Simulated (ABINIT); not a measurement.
# PbI2 (P-3m1): a self-consistent loop beyond G0W0, cycle by cycle

Aim: iterate the self-energy on PbI2 (P-3m1) and follow the gap from cycle to cycle.

Method: PBE and many-body steps on it, plane waves, in ABINIT 10.8.3.

### 1. The structure

The structure is trigonal, space group P-3m1 (No. 164). Conventional cell: a = 4.555 Å, b = 4.555 Å, c = 6.977 Å, α = 90.00°, β = 90.00°, γ = 120.00°. Nearest to Pb lie 6 I at 3.21 Å. I has 3 Pb at 3.21 Å nearest. Farther neighbours and most contacts between anions are not listed.

The cell and positions come from the Crystallography Open Database and are kept as given unless a step says otherwise. Spin-orbit coupling is left out unless a step names it.

### 2. Empty states on the mesh, 3×3×2 mesh, 129 bands

This step: ABINIT 10.8.3; DFT, PBE, plane waves, norm-conserving pseudopotentials.

The sums over transitions need many empty states on a uniform mesh; this step solves for them.

run.abi reads:

```
acell 3*1.0 Angstrom
rprim 
  4.554999999978 0.000000000005 0.000000000000
  -2.277499999993 3.944745714217 0.000000000000
  0.000000000000 0.000000000000 6.977000000000
ntypat 2
znucl 82 53
natom 3
typat 1 2 2
xred 
  0.000000000000 0.000000000000 0.000000000000
  0.333333333333 0.666666666667 0.265000000000
  0.666666666667 0.333333333333 0.735000000000
pp_dirpath "pseudos"
pseudos "Pb.upf, I.upf"
ecut 34
ngkpt 3 3 2
nshiftk 1
shiftk 0 0 0
kptopt 1
chksymbreak 0
iscf -2
irdden 1
istwfk *1
nband 129
nbdbuf 10
tolwfr 1e-09
nstep 60
prtvol 0
indata_prefix "in"
outdata_prefix "out"
tmpdata_prefix "tmp"
```

Run with:

```bash
> OMP_NUM_THREADS=1 mpirun -n 8 abinit run.abi > log
```

Numbers of over 12 decimals in the logs are rounded to 6 here.

What it wrote:

```text
.Version 10.8.3 of ABINIT. v10.8.2 released Aug 2026.

 Symmetries : space group P-3 m 1 (#164); Bravais hP (primitive hexag.)
[... echo of the input left out ...]
== DATASET  1 ==================================================================
-   mpi_nproc: 8, omp_nthreads: 1 (-1 if OMP is not activated)
-    --> not optimal distribution: autoparal keyword recommended in input file <--

--- !DatasetInfo
iteration_state: {dtset: 1, }
dimensions: {natom: 3, nkpt: 6, mband: 129, nsppol: 1, nspinor: 1, nspden: 1, mpw: 8051, }
cutoff_energies: {ecut:  34.0, pawecutdg:  -1.0, }
[...]
1.45408    1.45408    1.47350    1.48179    1.49971    1.49971    1.53038    1.54442
   1.54442    1.57685    1.57833    1.57835    1.58230    1.58621    1.58630    1.60405
   1.60680
 prteigrs : prtvol=0 or 1, do not print more k-points.

== END DATASET(S) ==============================================================
================================================================================

 -outvars: echo values of variables after computation  --------
            nband         129
             nkpt           6
          spgroup         164
 [... the other variables as echoed above ...]

 Calculation completed.
```

It took 42 s on 8 MPI ranks of Arm Neoverse V2, shared host; peak memory 0.74 GiB.

Numbers from this step:

* gap: 2.233 eV
* k of the valence top: 0, 0, 0.5
* k of the conduction bottom: 0, 0, 0.5
* least direct gap: 2.233 eV
* k points computed: 6
* lowest point of the top converged band, above the valence top: 37.68 eV

On this mesh the gap is 2.233 eV.

The density comes from a self-consistent run that is not shown.

### 3. Screening, 3×3×2 mesh, 119 bands, screening to 106.1 eV

The RPA dielectric matrix is built and inverted for each q.

This step: RPA screening on PBE, plane waves, norm-conserving pseudopotentials.

Changes to run.abi since step 2:

```diff
@@ -21,10 +21,11 @@
 chksymbreak 0
-iscf -2
-irdden 1
 istwfk *1
-nband 129
-nbdbuf 10
-tolwfr 1e-09
-nstep 60
-prtvol 0
+occopt 1
+irdwfk 1
+optdriver 3
+nband 119
+ecuteps 3.9
+inclvkb 2
+awtr 1
+symchi 1
 indata_prefix "in"
```

What it wrote:

```text
.Version 10.8.3 of ABINIT. v10.8.2 released Aug 2026.

 Symmetries : space group P-3 m 1 (#164); Bravais hP (primitive hexag.)
[... echo of the input left out ...]
== DATASET  1 ==================================================================
-   mpi_nproc: 8, omp_nthreads: 1 (-1 if OMP is not activated)

--- !DatasetInfo
iteration_state: {dtset: 1, }
dimensions: {natom: 3, nkpt: 6, mband: 119, nsppol: 1, nspinor: 1, nspden: 1, mpw: 8051, }
cutoff_energies: {ecut:  34.0, pawecutdg:  -1.0, }
electrons: {nelect:   7.20000000E+01, charge:   0.00000000E+00, occopt:   1.00000000E+00, tsmear:   1.00000000E-02, }

 SCREENING: Calculation of the susceptibility and dielectric matrices

 Based on a program developped by R.W. Godby, V. Olevano, G. Onida, and L. Reining.
 Incorporated in ABINIT by V. Olevano, G.-M. Rignanese, and M. Torrent.
.Using double precision arithmetic ; gwpc =  8

[... cell and pseudopotentials left out ...]
--------------------------------------------------------------------------------

 ==== K-mesh for the wavefunctions ====
 Number of points in the irreducible wedge :     6
[... list of points left out ...]
 Together with 12 symmetry operations and time-reversal symmetry
 yields    18 points in the full Brillouin Zone.

 ==== Q-mesh for the screening function ====
 Number of points in the irreducible wedge :     6
[... list of points left out ...]
 Together with 12 symmetry operations and time-reversal symmetry
 yields    18 points in the full Brillouin Zone.

 setmesh: FFT mesh size selected  =    25x   25x   45
          total number of points  =        28125

 vcoul_init : cutoff-mode = AUXILIARY_FUNCTION
 q-points for optical limit:   1
     1)      0.000010    0.000020    0.000030

- screening: taking advantage of time-reversal symmetry
- Maximum band index for partially occupied states nbvw = 36
- Remaining bands to be divided among processors   nbcw = 83
- Number of bands treated by each node ~10

 Number of electrons calculated from density =   72.0000; Expected =   72.0000
 average of density, n =  0.085106
 r_s =    1.4103
 omega_plasma =   28.1407 [eV]

 calculating chi0 at frequencies [eV] :
  1    0.000000E+00    0.000000E+00
  2    0.000000E+00    2.814074E+01

--------------------------------------------------------------------------------
  q-point number  1        q = ( 0.000000, 0.000000, 0.000000) [r.l.u.]
--------------------------------------------------------------------------------
[... chi0 elements left out ...]
 For q-point:  0.000010 0.000020 0.000030
  dielectric constant =   6.0767
  dielectric constant without local fields =   7.5288

  Average fulfillment of the sum rule on Im[epsilon] for q-point    1 :     48.89  [%]
[... wings left out ...]
  q-point number  2        q = ( 0.333333, 0.000000, 0.000000) [r.l.u.]
--------------------------------------------------------------------------------
[... chi0 elements left out ...]
  Average fulfillment of the sum rule on Im[epsilon] for q-point    2 :     54.33  [%]

 [... 4 further q-points ...]
```

Run time: 32 s. Hardware: 8 MPI ranks; peak memory 2.1 GiB.

Numbers from this step:

```yaml
eps_infinity_with_local_fields_on_this_mesh_along_the_program_s_q_direction: 6.077
the_same_without_local_fields: 7.529
plasma_frequency: 28.14 eV
plane_waves_in_the_screening_matrix: 299
```

Local fields lower ε∞ by 19 %. On a Γ-centred mesh this coarse the value itself is usually too large, while a short band sum pulls it down.

### 4. G0W0

The self-energy is evaluated for the states that the input lists, and the levels follow from it, in one-shot runs by the linearised quasiparticle equation.

This step: G0W0 on PBE, plane waves, norm-conserving pseudopotentials.

Changes to run.abi since step 3:

```diff
@@ -24,8 +24,17 @@
 irdwfk 1
-optdriver 3
+optdriver 4
 nband 119
+gwcalctyp 0
+ecutsigx 34
+symsigma 1
+nkptgw 2
+kptgw 
+  0.0000000000 0.0000000000 0.5000000000
+  0.0000000000 0.0000000000 0.0000000000
+bdgw 
+  34 39
+  34 39
 ecuteps 3.9
-inclvkb 2
-awtr 1
-symchi 1
+irdscr 1
+ppmodel 1
 indata_prefix "in"
```

What it wrote:

```text
.Version 10.8.3 of ABINIT. v10.8.2 released Aug 2026.

 Symmetries : space group P-3 m 1 (#164); Bravais hP (primitive hexag.)
[... echo of the input left out ...]
== DATASET  1 ==================================================================
-   mpi_nproc: 8, omp_nthreads: 1 (-1 if OMP is not activated)

--- !DatasetInfo
iteration_state: {dtset: 1, }
dimensions: {natom: 3, nkpt: 6, mband: 119, nsppol: 1, nspinor: 1, nspden: 1, mpw: 8051, }
cutoff_energies: {ecut:  34.0, pawecutdg:  -1.0, }
electrons: {nelect:   7.20000000E+01, charge:   0.00000000E+00, occopt:   1.00000000E+00, tsmear:   1.00000000E-02, }

 SIGMA: Calculation of the GW corrections

 Based on a program developped by R.W. Godby, V. Olevano, G. Onida, and L. Reining.
 Incorporated in ABINIT by V. Olevano, G.-M. Rignanese, and M. Torrent.
.Using double precision arithmetic ; gwpc =  8

[... cell and pseudopotentials left out ...]
--------------------------------------------------------------------------------

 ==== K-mesh for the wavefunctions ====
 Number of points in the irreducible wedge :     6
[... list of points left out ...]
 Together with 12 symmetry operations and time-reversal symmetry
 yields    18 points in the full Brillouin Zone.

 ==== Q-mesh for screening function ====
 Number of points in the irreducible wedge :     6
[... list of points left out ...]
 Together with 12 symmetry operations and time-reversal symmetry
 yields    18 points in the full Brillouin Zone.

 vcoul_init : cutoff-mode = AUXILIARY_FUNCTION
 q-points for optical limit:   1
     1)      0.000010    0.000020    0.000030
 setmesh: FFT mesh size selected  =    40x   40x   72
          total number of points  =       115200

 Number of electrons calculated from density =   72.0000; Expected =   72.0000
 average of density, n =  0.085106
 r_s =    1.4103
 omega_plasma =   28.1407 [eV]

 === KS Band Gaps ===
  >>>> For spin  1
   Minimum direct gap =   2.2328 [eV], located at k-point      :   0.0000  0.0000  0.5000
   Fundamental gap    =   2.2328 [eV], Top of valence bands at :   0.0000  0.0000  0.5000
                                       Bottom of conduction at :   0.0000  0.0000  0.5000
 SIGMA fundamental parameters:
 PLASMON POLE MODEL  1
 number of plane-waves for SigmaX                 8051
 number of plane-waves for SigmaC and W            299
 number of plane-waves for wavefunctions          8051
 number of bands                                   119
 number of independent spin polarizations            1
 number of spinorial components                      1
 number of k-points in IBZ                           6
 number of q-points in IBZ                           6
 number of symmetry operations                      12
 number of k-points in BZ                           18
 number of q-points in BZ                           18
 number of frequencies for dSigma/dE                 9
 frequency step for dSigma/dE [eV]                0.25
 number of omega for Sigma on real axis              0
 max omega for Sigma on real axis  [eV]           0.00
 zcut for avoiding poles [eV]                     0.10

 EPSILON^-1 parameters (SCR file):
 dimension of the eps^-1 matrix on file            299
 dimension of the eps^-1 matrix used               299
 number of plane-waves for wavefunctions          8051
 number of bands                                   119
 number of q-points in IBZ                           6
 number of frequencies                               2
 number of real frequencies                          1
 number of imag frequencies                          1

 matrix elements of self-energy operator (all in [eV])

 Perturbative Calculation

--- !SelfEnergy_ee
iteration_state: {dtset: 1, }
kpoint     : [   0.000,    0.000,    0.500, ]
spin       : 1
KS_gap     :    2.233
QP_gap     :    2.988
Delta_QP_KS:    0.755
data: !SigmaeeData |
     Band     E0 <VxcDFT>   SigX SigC(E0)      Z dSigC/dE  Sig(E)    E-E0       E
       34   3.210 -13.620 -16.287   2.193   0.798  -0.253 -13.999  -0.378   2.832
       35   3.210 -13.620 -16.287   2.193   0.798  -0.253 -13.999  -0.378   2.832
       36   3.967 -13.940 -15.801   1.633   0.805  -0.242 -14.123  -0.184   3.784
       37   6.200  -9.975  -6.274  -3.009   0.827  -0.210  -9.403   0.572   6.772
       38   7.162 -10.947  -7.105  -2.925   0.821  -0.219 -10.195   0.752   7.914
       39   7.162 -10.947  -7.105  -2.925   0.821  -0.219 -10.195   0.752   7.914

--- !SelfEnergy_ee
iteration_state: {dtset: 1, }
kpoint     : [   0.000,    0.000,    0.000, ]
spin       : 1
KS_gap     :    3.191
QP_gap     :    4.107
Delta_QP_KS:    0.915
data: !SigmaeeData |
     Band     E0 <VxcDFT>   SigX SigC(E0)      Z dSigC/dE  Sig(E)    E-E0       E
[...]
37   6.446 -10.164  -6.464  -2.972   0.824  -0.214  -9.564   0.600   7.046
       38   7.345 -11.219  -7.298  -2.957   0.819  -0.221 -10.430   0.789   8.134
       39   7.345 -11.219  -7.298  -2.957   0.819  -0.221 -10.430   0.789   8.134

== END DATASET(S) ==============================================================
================================================================================

 -outvars: echo values of variables after computation  --------
           etotal      0.0000000000E+00
            nband         119
             nkpt           6
          spgroup         164
 [... the other variables as echoed above ...]

 Calculation completed.
```

Run time: 8.1 s. Hardware: 8 MPI ranks; peak memory 1.7 GiB; 64 s of CPU time.

This step gave:

* G0W0 gap on the points computed: 2.988 eV
* starting gap on the mesh: 2.233 eV
* k of the valence top: 0, 0, 0.5
* k of the conduction bottom: 0, 0, 0.5
* Z at the valence top: 0.805
* Z at the conduction bottom: 0.827
* least direct G0W0 gap on the computed points: 2.988 eV

The gap on the mesh goes from 2.23 eV to 2.99 eV, a correction of +0.76 eV.

### 5. evGW0, cycle 1

This step: evGW0 on PBE, plane waves, norm-conserving pseudopotentials.

Changes to run.abi since step 4:

```diff
@@ -26,12 +26,20 @@
 nband 119
-gwcalctyp 0
+gwcalctyp 10
 ecutsigx 34
 symsigma 1
-nkptgw 2
+nkptgw 6
 kptgw 
+  0.0000000000 0.0000000000 0.0000000000
+  0.3333333333 0.0000000000 0.0000000000
+  0.3333333333 0.3333333333 0.0000000000
   0.0000000000 0.0000000000 0.5000000000
-  0.0000000000 0.0000000000 0.0000000000
+  0.3333333333 0.0000000000 0.5000000000
+  0.3333333333 0.3333333333 0.5000000000
 bdgw 
-  34 39
-  34 39
+  30 40
+  30 40
+  30 40
+  30 40
+  30 40
+  30 40
 ecuteps 3.9
```

What it wrote:

```text
.Version 10.8.3 of ABINIT. v10.8.2 released Aug 2026.

 Symmetries : space group P-3 m 1 (#164); Bravais hP (primitive hexag.)
[... echo of the input left out ...]
== DATASET  1 ==================================================================
-   mpi_nproc: 8, omp_nthreads: 1 (-1 if OMP is not activated)

--- !DatasetInfo
iteration_state: {dtset: 1, }
dimensions: {natom: 3, nkpt: 6, mband: 119, nsppol: 1, nspinor: 1, nspden: 1, mpw: 8051, }
cutoff_energies: {ecut:  34.0, pawecutdg:  -1.0, }
electrons: {nelect:   7.20000000E+01, charge:   0.00000000E+00, occopt:   1.00000000E+00, tsmear:   1.00000000E-02, }

 SIGMA: Calculation of the GW corrections

 Based on a program developped by R.W. Godby, V. Olevano, G. Onida, and L. Reining.
 Incorporated in ABINIT by V. Olevano, G.-M. Rignanese, and M. Torrent.
.Using double precision arithmetic ; gwpc =  8

[... cell and pseudopotentials left out ...]
--------------------------------------------------------------------------------

 ==== K-mesh for the wavefunctions ====
 Number of points in the irreducible wedge :     6
[... list of points left out ...]
 Together with 12 symmetry operations and time-reversal symmetry
 yields    18 points in the full Brillouin Zone.

 ==== Q-mesh for screening function ====
 Number of points in the irreducible wedge :     6
[... list of points left out ...]
 Together with 12 symmetry operations and time-reversal symmetry
 yields    18 points in the full Brillouin Zone.

 vcoul_init : cutoff-mode = AUXILIARY_FUNCTION
 q-points for optical limit:   1
     1)      0.000010    0.000020    0.000030
 setmesh: FFT mesh size selected  =    40x   40x   72
          total number of points  =       115200

 Number of electrons calculated from density =   72.0000; Expected =   72.0000
[...]
KS_gap     :    3.907
QP_gap     :    4.940
Delta_QP_KS:    1.033
data: !SigmaeeData |
     Band     E_DFT   <VxcDFT>   E(N-1)  <Hhartree>   SigX  SigC[E(N-1)]    Z     dSigC/dE  Sig[E(N)]  DeltaE  E(N)_pert E(N)_diago
[...]
--- !SelfEnergy_ee
iteration_state: {dtset: 1, }
kpoint     : [   0.333,    0.333,    0.500, ]
spin       : 1
KS_gap     :    3.477
QP_gap     :    4.409
Delta_QP_KS:    0.932
data: !SigmaeeData |
     Band     E_DFT   <VxcDFT>   E(N-1)  <Hhartree>   SigX  SigC[E(N-1)]    Z     dSigC/dE  Sig[E(N)]  DeltaE  E(N)_pert E(N)_diago
[...]
39     8.156   -11.668     8.156    19.824    -7.603    -2.985     0.820    -0.220   -10.783     0.885     9.041     9.236
       40    11.071    -7.414    11.071    18.485    -3.583    -3.489     0.826    -0.211    -7.131     0.283    11.354    11.414

 New Fermi energy :        1.953441E-01 Ha ,    5.315585E+00 eV

 === QP Band Gaps ===
  >>>> For spin  1
   Minimum direct gap =   3.1525 [eV], located at k-point      :   0.0000  0.0000  0.5000
   Fundamental gap    =   3.1525 [eV], Top of valence bands at :   0.0000  0.0000  0.5000
                                       Bottom of conduction at :   0.0000  0.0000  0.5000

 writing QP data on file : out_QPS

 Convergence of QP corrections
 >>>>> For spin  1 <<<<<
.  kptgw no:  1; Maximum DeltaE = ( -12.957   0.000) for band index: 10
.  kptgw no:  2; Maximum DeltaE = ( -12.184   0.000) for band index: 10
.  kptgw no:  3; Maximum DeltaE = (  -0.391  -0.000) for band index: 10
.  kptgw no:  4; Maximum DeltaE = (  -0.646  -0.002) for band index:  9
.  kptgw no:  5; Maximum DeltaE = (  -0.597   0.001) for band index:  9
.  kptgw no:  6; Maximum DeltaE = (  -0.416  -0.000) for band index: 10

== END DATASET(S) ==============================================================
================================================================================

 -outvars: echo values of variables after computation  --------
           etotal      0.0000000000E+00
            nband         119
             nkpt           6
          spgroup         164
 [... the other variables as echoed above ...]

 Calculation completed.
```

It took 43 s on 8 MPI ranks; peak memory 2.9 GiB; 5.7 min of CPU time.

Numbers from this step:

```yaml
quasiparticle_gap_on_the_mesh: 3.153 eV
gap_of_the_density_functional_on_the_mesh: 2.233 eV
k_of_the_valence_top: 0, 0, 0.5
k_of_the_conduction_bottom: 0, 0, 0.5
z_at_the_valence_top: 0.805
z_at_the_conduction_bottom: 0.827
least_direct_quasiparticle_gap_on_the_computed_points: 3.153 eV
```

Against G0W0 in ABINIT (3×3×2 mesh, 119 bands, screening to 106.1 eV, Godby-Needs plasmon pole), the gap moves by +0.165 eV. This first cycle still uses the starting levels; it takes the full correction, at all points of the mesh, and its linearised value is 2.988 eV.

### 6. evGW0, cycle 2

The corrected levels of the last cycle go back in.

Changes to run.abi since step 5:

```diff
@@ -47,2 +47,3 @@
 ppmodel 1
+irdqps 1
 indata_prefix "in"
```

What it wrote:

```text
.Version 10.8.3 of ABINIT. v10.8.2 released Aug 2026.

 Symmetries : space group P-3 m 1 (#164); Bravais hP (primitive hexag.)
[... echo of the input left out ...]
== DATASET  1 ==================================================================
-   mpi_nproc: 8, omp_nthreads: 1 (-1 if OMP is not activated)

--- !DatasetInfo
iteration_state: {dtset: 1, }
dimensions: {natom: 3, nkpt: 6, mband: 119, nsppol: 1, nspinor: 1, nspden: 1, mpw: 8051, }
cutoff_energies: {ecut:  34.0, pawecutdg:  -1.0, }
[...]
.  kptgw no:  4; Maximum DeltaE = (   0.076   0.000) for band index:  9
.  kptgw no:  5; Maximum DeltaE = (   0.065  -0.002) for band index: 10
.  kptgw no:  6; Maximum DeltaE = (   0.031   0.000) for band index: 10

== END DATASET(S) ==============================================================
================================================================================

 -outvars: echo values of variables after computation  --------
           etotal      0.0000000000E+00
            nband         119
             nkpt           6
          spgroup         164
 [... the other variables as echoed above ...]

 Calculation completed.
```

Elapsed: 40 s, on 8 MPI ranks; peak memory 2.9 GiB; 5.3 min of CPU time.

Numbers from this step:

```yaml
quasiparticle_gap_on_the_mesh: 3.092 eV
gap_of_the_density_functional_on_the_mesh: 2.233 eV
k_of_the_valence_top: 0, 0, 0.5
k_of_the_conduction_bottom: 0, 0, 0.5
least_direct_quasiparticle_gap_on_the_computed_points: 3.092 eV
```

Against the cycle before, the gap moves by −0.061 eV.

(Continued in part 2 of 3.)

[Paths, hosts, dates, memory and timing lines, banners, echoed tables and standing remarks are left out of the program output.]

[Logs are printed without paths, hosts, clocks, repeated set-up lines and the standing remarks that a program may print on its own settings, such as how far it seeks lower states.]

[Runs of the session that timed out or met a known fault of the program may be left out.]

[Hosts, paths, dates, database ids (printed as entryN), source tags and the programs' standing remarks are cut or masked in the printed files.]

[G0W0 gaps are taken among the corrected bands and points alone; a level outside them can change the order at an edge.]

[Where the unnamed code stands beside ABINIT at settings called matched, ABINIT's density can come from a denser mesh and the files from another edition; pairs whose starting gaps differed by over 0.03 eV were left out, so agreement reads better than it is.]
